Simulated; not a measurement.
# V_P (0) in a 54-atom cell of BP (F-43m), part 2 of 2

Wanted: the geometry of V_P at charge 0 in BP (F-43m), and the states that it brings. We take a cell of 54 host atoms with 1 P taken out.

Plane-wave PAW DFT, r2SCAN and PBEsol; relaxation and single points of a defect supercell.

So far: Set-up; Relaxation, r2SCAN.

### Step 3. Single point on the relaxed structure

Level of this step: plane-wave PAW DFT, r2SCAN; single point of a neutral defect supercell on the structure relaxed with r2SCAN.

This run also reports how far each state near the gap is spread, and the spin density at the nuclei.

The input, q0_M1.point/input.yaml:

```yaml
crystal:
  checkpoint: "../q0_M1.relax.run"
  host: checkpoint
basis:
  ecutwfc: 500
  xc_grid: 2
hamiltonian:
  xc: r2scan
kpoints:
  mp_grid: { grid: [2, 2, 2], shift: [0.5, 0.5, 0.5] }
magnetization:
  spin_polarized: true
  initial_magnetization: 1
  spin_locking: { lock_magnetization: hard }
scf:
  occupations: { method: fixed }
  max_iter: 60
output:
  forces: true
  eigenvalues: true
  charged_corrections:
    epsilon: 9.31
    static_epsilon: 9.42
    defect_position: [0.25, 0.583333, 0.583333]
  eigenstates: { localisation: true }
  populations: true
  efg: {}
checkpoint:
  read: "../q0_M1.relax.run"
  write: "../q0_M1.point.run"
  compress: false
  write_wavefunctions: false
  write_every: 100000
```

Run with:

```sh
$ dft run input.yaml --threads 4 --pin off --max-ram 7536MiB --backend cpu --events-out ev --progress --plain --runs-dir out
```

Numbers of over 12 decimals in the logs are rounded to 6 here.

The program printed:

```text
[...]
Warning: at least one further symmetry operation maps every atom of the structure, as the run holds it, onto an atom to within 2.74e-5 (fractional), and is not used: no operation is sought that the atoms, as the run holds them, miss by more than 2.00e-5, [...]
[...]
crystal.checkpoint: the structure is that of <dir>, a `relax` run, at its step 5: its result, under r2scan at a charge of 0 e; 53 atoms read, 0 with a starting moment; crystal.structure_sha256 for this input is
[...]
Crystal: 53 atoms, lattice volume = 630.197 Å³
Basis set: ecut = 500 eV, 16049 PW (Γ), exchange–correlation on 144×144×144 points (8 copies of the dense FFT grid, shifted against one another)
Bands: 159, of which v1, the nominal top of the filled ones, is band 106 counted from 1 (105 counted from 0)
Symmetry: 1 space group operations
[...]
k-points: 4 of 8 (time reversal used)
[...]
Stability of the state it starts from, as read at its close in the collinear treatment: not read, because the mixer in use, unlike msr1, does not test its closes by its own steps (another_mixer); its run was given moments
Starting moments: Σ|m| = 1 μB on 53 of 53 sites; this step starts from the density that it was given
[...]
SCF iter   1: F=—  HF=-23985.632767 eV  |F-HF|=—  |Δ(HF+E_count)|=         —  Δρ=6.31e-7 (↑6.31e-7 ↓6.21e-7)  dr2=9.66e-9  dr2_τ=5.34e-11  dr2_m=1.21e-11  M=1.000 μB ∫|m|=1.186 μB  β_m=1.20  ethr=1.46e-11  ⟨swp⟩=3.5  Hψ=2985  notcnv=0
[...]
SCF iter   2: F=-23985.632767 eV  HF=-23985.632767 eV  |F-HF|=5.89e-9  |Δ(HF+E_count)|=   3.89e-9  Δρ=4.88e-7 (↑4.88e-7 ↓4.85e-7)  dr2=5.73e-9  dr2_τ=3.12e-11  dr2_m=3.55e-12  M=1.000 μB ∫|m|=1.186 μB  ethr=4.58e-12  ⟨swp⟩=2.9  Hψ=2143  notcnv=0
SCF 1 converged in 2 iterations: F = -23985.632767 eV  dr2 = 5.73e-9
[...]
this state was not tested for a lower state beside it, because the mixer in use, unlike msr1, does not test its closes by its own steps (another_mixer; see scf.mixing.algorithm and scf.lower_state_search)
SCF converged after 2 iterations
Magnetization: 1.0000 μB (106.0000 up, 105.0000 down)
Absolute magnetization: 1.1892 μB (∫|ρ↑−ρ↓|, with the PAW one-centre terms)
[...]
Per-site moments (μB) at R_I (Å): [(0.00199979, 0.810092), (-0.000775301, 0.810192), (0.00322426, 0.808311), [... 50 left out ...]
Free energy (F): -23985.632767 eV
[...]
Internal energy: -23985.632767 eV  (E = F + TS)
E sigma→0 (E₀):  -23985.632767 eV
Fermi energy:    9.976946 (↑ 9.976946, ↓ 8.691324) eV
[...]
--- Forces (eV/Å), atoms counted from 1 ---
  atom   1  B      0.00029911     0.00057436     0.00086825
  atom   2  P      0.00162396    -0.00159574    -0.00406129
  [... 1 atom left out ...]
  atom   4  P     -0.00840033    -0.00529638    -0.00812186
  [... 1 atom left out ...]
  atom   6  P      0.00747539     0.00695554    -0.00744301
  [... 4 atoms left out ...]
  atom  11  P      0.00217505     0.00219042    -0.00364355
  [... 4 atoms left out ...]
  atom  16  B      0.00380796    -0.00359682    -0.00042381
  [... 4 atoms left out ...]
  atom  21  P     -0.00721642     0.00569777     0.00633603
  [... 6 atoms left out ...]
  atom  28  B      0.00000396    -0.00281796     0.00137308
  [... 3 atoms left out ...]
  atom  32  B     -0.00286125    -0.00460625     0.00327959
  [... 1 atom left out ...]
  atom  34  B      0.00516120     0.00527160     0.00590649
  [... 10 atoms left out ...]
  atom  45  P     -0.00546758    -0.00536303    -0.00515433
  [... 1 atom left out ...]
  atom  47  P      0.00222703     0.00254846    -0.00257170
  [... 6 atoms left out ...]
  max |Σ_I F_I| component: 1.36e-3 eV/Å
--- PAW observables at the nuclei: V_zz in 10²¹ V/m², potentials from the cell's mean, atoms counted from 1 ---
  [... 6 lines on atoms farther from the defect left out ...]
  atom   4  P  V_zz =    +0.939570   η = 0.3908   by run symmetry: allowed
            electrostatic potential = -1494.766715 V   contact ρ = 15990.463693 e/Å³   contact ρ_s (e/Å³): all electrons +0.000399, valence +0.004991
  [... 2 lines on atoms farther from the defect left out ...]
  atom   6  P  V_zz =    +1.031189   η = 0.6808   by run symmetry: allowed
[...]
atom  11  P  V_zz =    +1.146981   η = 0.6027   by run symmetry: allowed
[...]
atom  16  B  V_zz =    +1.667323   η = 0.0200   by run symmetry: allowed
[...]
atom  21  P  V_zz =    +1.031046   η = 0.6791   by run symmetry: allowed
[...]
atom  28  B  V_zz =    +1.668461   η = 0.0205   by run symmetry: allowed
[...]
atom  32  B  V_zz =    +1.667000   η = 0.0203   by run symmetry: allowed
[...]
atom  34  B  V_zz =    +1.657553   η = 0.0002   by run symmetry: allowed
[...]
atom  45  P  V_zz =    +0.938268   η = 0.3905   by run symmetry: allowed
[...]
atom  47  P  V_zz =    +1.030902   η = 0.6738   by run symmetry: allowed
[...]
--- Band table (eV; the first three rows and the last of 8) ---
[...]
[... further k-points left out ...]
--- Löwdin populations: 53 sites ---
  site symbol       q [e]    m [muB]
     0      B      3.6851     0.0038
     1      P      4.2469    -0.0014
  [... 1 atom left out ...]
     3      P      4.2254    -0.0075
  [... 1 atom left out ...]
     5      P      4.2249    -0.0107
  [... 4 atoms left out ...]
    10      P      4.2217    -0.0077
  [... 4 atoms left out ...]
    15      B      3.5811     0.2384
  [... 4 atoms left out ...]
    20      P      4.2249    -0.0107
  [... 6 atoms left out ...]
    27      B      3.5814     0.2387
  [... 3 atoms left out ...]
    31      B      3.5811     0.2384
  [... 1 atom left out ...]
    33      B      3.5887     0.1716
  [... 10 atoms left out ...]
    44      P      4.2255    -0.0075
  [... 1 atom left out ...]
    46      P      4.2251    -0.0107
  [... 6 atoms left out ...]
  spilling = 0.008890 (of n_electrons = 211.000000)
```

The job ended after 44 s (4 threads of Arm Neoverse V2, shared host; peak memory 2.9 GiB).

From eigenstates.tsv, first k-point; energies on the run's zero. The participation number counts the atoms that a state is spread over, of 53; bands count from 0.

```csv
spin,band,energy (eV),occupation,participation,largest share on,share
down,99,7.577,1.00,46.8,B30,0.03
down,100,7.577,1.00,46.8,B22,0.03
down,101,7.683,1.00,46.0,B9,0.04
down,102,8.029,1.00,10.8,B34,0.15
down,103,8.404,1.00,47.1,B9,0.03
down,104,8.404,1.00,47.1,B9,0.03
down,105,10.436,0.00,9.0,B34,0.31
down,106,10.721,0.00,44.8,B28,0.07
down,107,10.721,0.00,44.8,B32,0.07
down,108,10.924,0.00,46.8,B34,0.05
down,109,11.022,0.00,30.7,B28,0.12
up,100,7.556,1.00,46.4,B10,0.03
up,101,7.556,1.00,46.4,B14,0.03
up,102,7.668,1.00,46.5,B34,0.05
up,103,8.362,1.00,45.9,B9,0.03
up,104,8.362,1.00,45.9,B9,0.03
up,105,9.977,1.00,6.1,B34,0.38
up,106,10.357,0.00,8.6,B28,0.30
up,107,10.357,0.00,8.6,B32,0.25
up,108,10.841,0.00,48.6,B28,0.05
up,109,10.841,0.00,48.6,B32,0.04
up,110,10.880,0.00,49.3,B34,0.03
```

Under r2SCAN at the first k-point of a 2×2×2 shifted mesh, the highest filled state is spin up, spread over 6 of 53 atoms, and the lowest empty one, 0.38 eV above it, is spin up, spread over 9 of 53 atoms.

Valence electrons by atom (Löwdin), nearest atoms first, with the excess over far atoms of the same element, which can also hold differences between inequivalent host sites (the log counts sites from 0):

```csv
atom,distance from the centre (Å),electrons,excess
B28,2.10,3.581,-0.093
B16,2.11,3.581,-0.093
B32,2.11,3.581,-0.093
B34,2.13,3.589,-0.085
P6,3.18,4.225,-0.023
P4,3.18,4.225,-0.022
P21,3.18,4.225,-0.023
P47,3.19,4.225,-0.022
```

The largest moments in the atoms' spheres: B28 0.09, B32 0.09, B16 0.09, B34 0.08, B18 0.01, B40 0.01 μB.

Contact couplings A = (2/3) μ0 ge μB gN μN ρs / (2S h), for each element's most abundant magnetic isotope:

```csv
atom,isotope,distance from the centre (Å),contact spin density (e/Å³),A (MHz)
B32,11B,2.11,0.470,100.0
B16,11B,2.11,0.470,99.9
B28,11B,2.10,0.469,99.7
B34,11B,2.13,0.378,80.3
B18,11B,4.94,0.162,34.5
B48,11B,4.94,0.162,34.5
B40,11B,4.94,0.162,34.5
B22,11B,4.94,0.127,27.0
B52,11B,4.94,0.127,27.0
B30,11B,4.94,0.127,27.0
```

### Step 4. Single point on the relaxed structure, PBEsol

PBEsol on the same structure is run to see how far the result rests on the functional, though not on the errors that semilocal functionals share.

The input, q0_M1.pbesol/input.yaml:

```yaml
crystal:
  checkpoint: "../q0_M1.relax.run"
  host: checkpoint
basis:
  ecutwfc: 420
  xc_grid: 2
hamiltonian:
  xc: pbesol
kpoints:
  mp_grid: { grid: [2, 2, 2], shift: [0.5, 0.5, 0.5] }
magnetization:
  spin_polarized: true
  initial_magnetization: 1
  spin_locking: { lock_magnetization: hard }
scf:
  occupations: { method: fermi_dirac, width: 0.01 }
  max_iter: 60
output:
  forces: true
  eigenvalues: true
  charged_corrections:
    epsilon: 9.31
    static_epsilon: 9.42
    defect_position: [0.25, 0.583333, 0.583333]
checkpoint:
  write: "../q0_M1.pbesol.run"
  compress: false
  write_wavefunctions: false
  write_every: 100000
```

The program printed:

```text
[...]
Crystal: 53 atoms, lattice volume = 630.197 Å³
Basis set: ecut = 420 eV, 12339 PW (Γ), exchange–correlation on 144×144×144 points (8 copies of the dense FFT grid, shifted against one another)
Bands: 159, of which v1, the nominal top of the filled ones, is band 106 counted from 1 (105 counted from 0)
Symmetry: 1 space group operations
[...]
k-points: 4 of 8 (time reversal used)
[...]
Starting moments: Σ|m| = 1 μB on 53 of 53 sites
[...]
SCF iter   1: F=—  HF=-23398.252231 eV  |F-HF|=—  |Δ(HF+E_count)|=         —  Δρ=4.35e-2 (↑4.34e-2 ↓4.35e-2)  dr2=4.97e1  dr2_m=3.44e-2  M=1.000 μB ∫|m|=1.002 μB  β_m=0.30  ethr=3.10e-3  ⟨swp⟩=7.0  Hψ=6457  notcnv=0  defer=90
[...]
atom   2  P     -0.00142990    -0.00214258    -0.00436993
  [... 1 atom left out ...]
  atom   4  P     -0.02881758    -0.03894667    -0.02858065
  [... 1 atom left out ...]
  atom   6  P      0.03136468     0.02497564    -0.03009560
  [... 4 atoms left out ...]
  atom  11  P      0.02761280     0.02763362    -0.03644152
  [... 4 atoms left out ...]
  atom  16  B     -0.02257216     0.02166270     0.02483970
  [... 4 atoms left out ...]
  atom  21  P     -0.02982720     0.02379340     0.03024910
  [... 6 atoms left out ...]
  atom  28  B      0.02511293    -0.02908268     0.02650228
  [... 3 atoms left out ...]
  atom  32  B      0.02245997     0.02068491    -0.02314776
  [... 1 atom left out ...]
  atom  34  B     -0.00687981    -0.00669367    -0.00612405
  [... 10 atoms left out ...]
  atom  45  P     -0.03890581    -0.02593154    -0.02577132
  [... 1 atom left out ...]
  atom  47  P      0.02042063     0.02649463    -0.02546722
  [... 6 atoms left out ...]
  max |Σ_I F_I| component: 4.25e-6 eV/Å
--- Band table (eV; the first three rows and the last of 8) ---
[...]
[... further k-points left out ...]
[key lines of the parts left out:]
SCF converged after 12 iterations
Magnetization: 1.0000 μB (106.0000 up, 105.0000 down)
Free energy (F): -23381.096771 eV
Fermi energy:    9.796819 (↑ 9.991369, ↓ 9.112043) eV
```

Wall time 48 s (4 threads); peak memory 2.4 GiB; 3.1 min of CPU time.

Under PBEsol at a 2×2×2 shifted mesh the largest force component on this structure is 0.04 eV/Å.

The largest moments in the atoms' spheres: B32 0.08, B16 0.08, B28 0.08, B34 0.07, B22 0.01, B52 0.01 μB.

From the caveats of place-levels on the r2SCAN run of this state at a 2×2×2 shifted mesh, each cut to its opening words:

- charge 0 (1 μB): its alignment with the host at atomic sites is doubtful: the mean over the far sites moves by -0.1008 eV from their farther parts to their nearer, more than [...]
- charge 0 (1 μB): flagged: stability check not made

### Step 5. What came out

```yaml
charge: 0
total_moment: 1.00 μB, locked in the input
energy_gained_in_the_first_finished_relaxation_of_this_state_as_set_up: 1.83 eV, from the randomly displaced start
largest_displacement_from_the_ideal_sites_r2scan: 0.16 Å
atoms_nearest_to_the_centre_r2scan: B 2.10, B 2.11, B 2.11, B 2.13, P 3.18, P 3.18, P 3.18, P 3.19, P 3.19, P 3.19, P 3.19, P 3.19, P 3.19, P 3.19 Å
highest_filled_state_at_the_first_k_point: spin up, spread over 6 of 53 atoms
lowest_empty_state_at_the_first_k_point: 0.38 eV above it, spin up, spread over 9 of 53 atoms
largest_contact_hyperfine_coupling: 100 MHz (11B, B32)
```

What this shows: At charge 0 the cell relaxes by 1.83 eV from its start (a figure that depends in part on that start) in its first finished relaxation; after the last one (r2SCAN) atoms stand up to 0.16 Å from the ideal sites; at the first k-point the highest filled state is spread over 6 of 53 atoms and the lowest empty one lies 0.38 eV above it. place-levels (r2SCAN) holds charge 0 at 1 μB, and puts (+1/0) at 0.60 eV and (0/−1) at 1.41 eV above the valence top, with a gap of 1.41 eV. The energy fell by 1.832 eV from the randomly displaced start; against the sites as typed, B34 ends farthest off, by 0.16 Å, once the mean shift is taken out. Limits: r2SCAN makes the gap too small and tends to spread out bound carriers.

[Logs are printed without paths, hosts, clocks, repeated set-up lines and the standing remarks that a program may print on its own settings, such as how far it seeks lower states.]

[Hosts, paths, dates, database ids (printed as entryN), source tags and the programs' standing remarks are cut or masked in the printed files.]

[A defect's name tells the site on which it was built; relaxed atoms can leave that site.]

[For some hosts the program warned that the k-mesh of the response run may be too coarse for force constants and the static dielectric constant; such warnings are not shown here.]
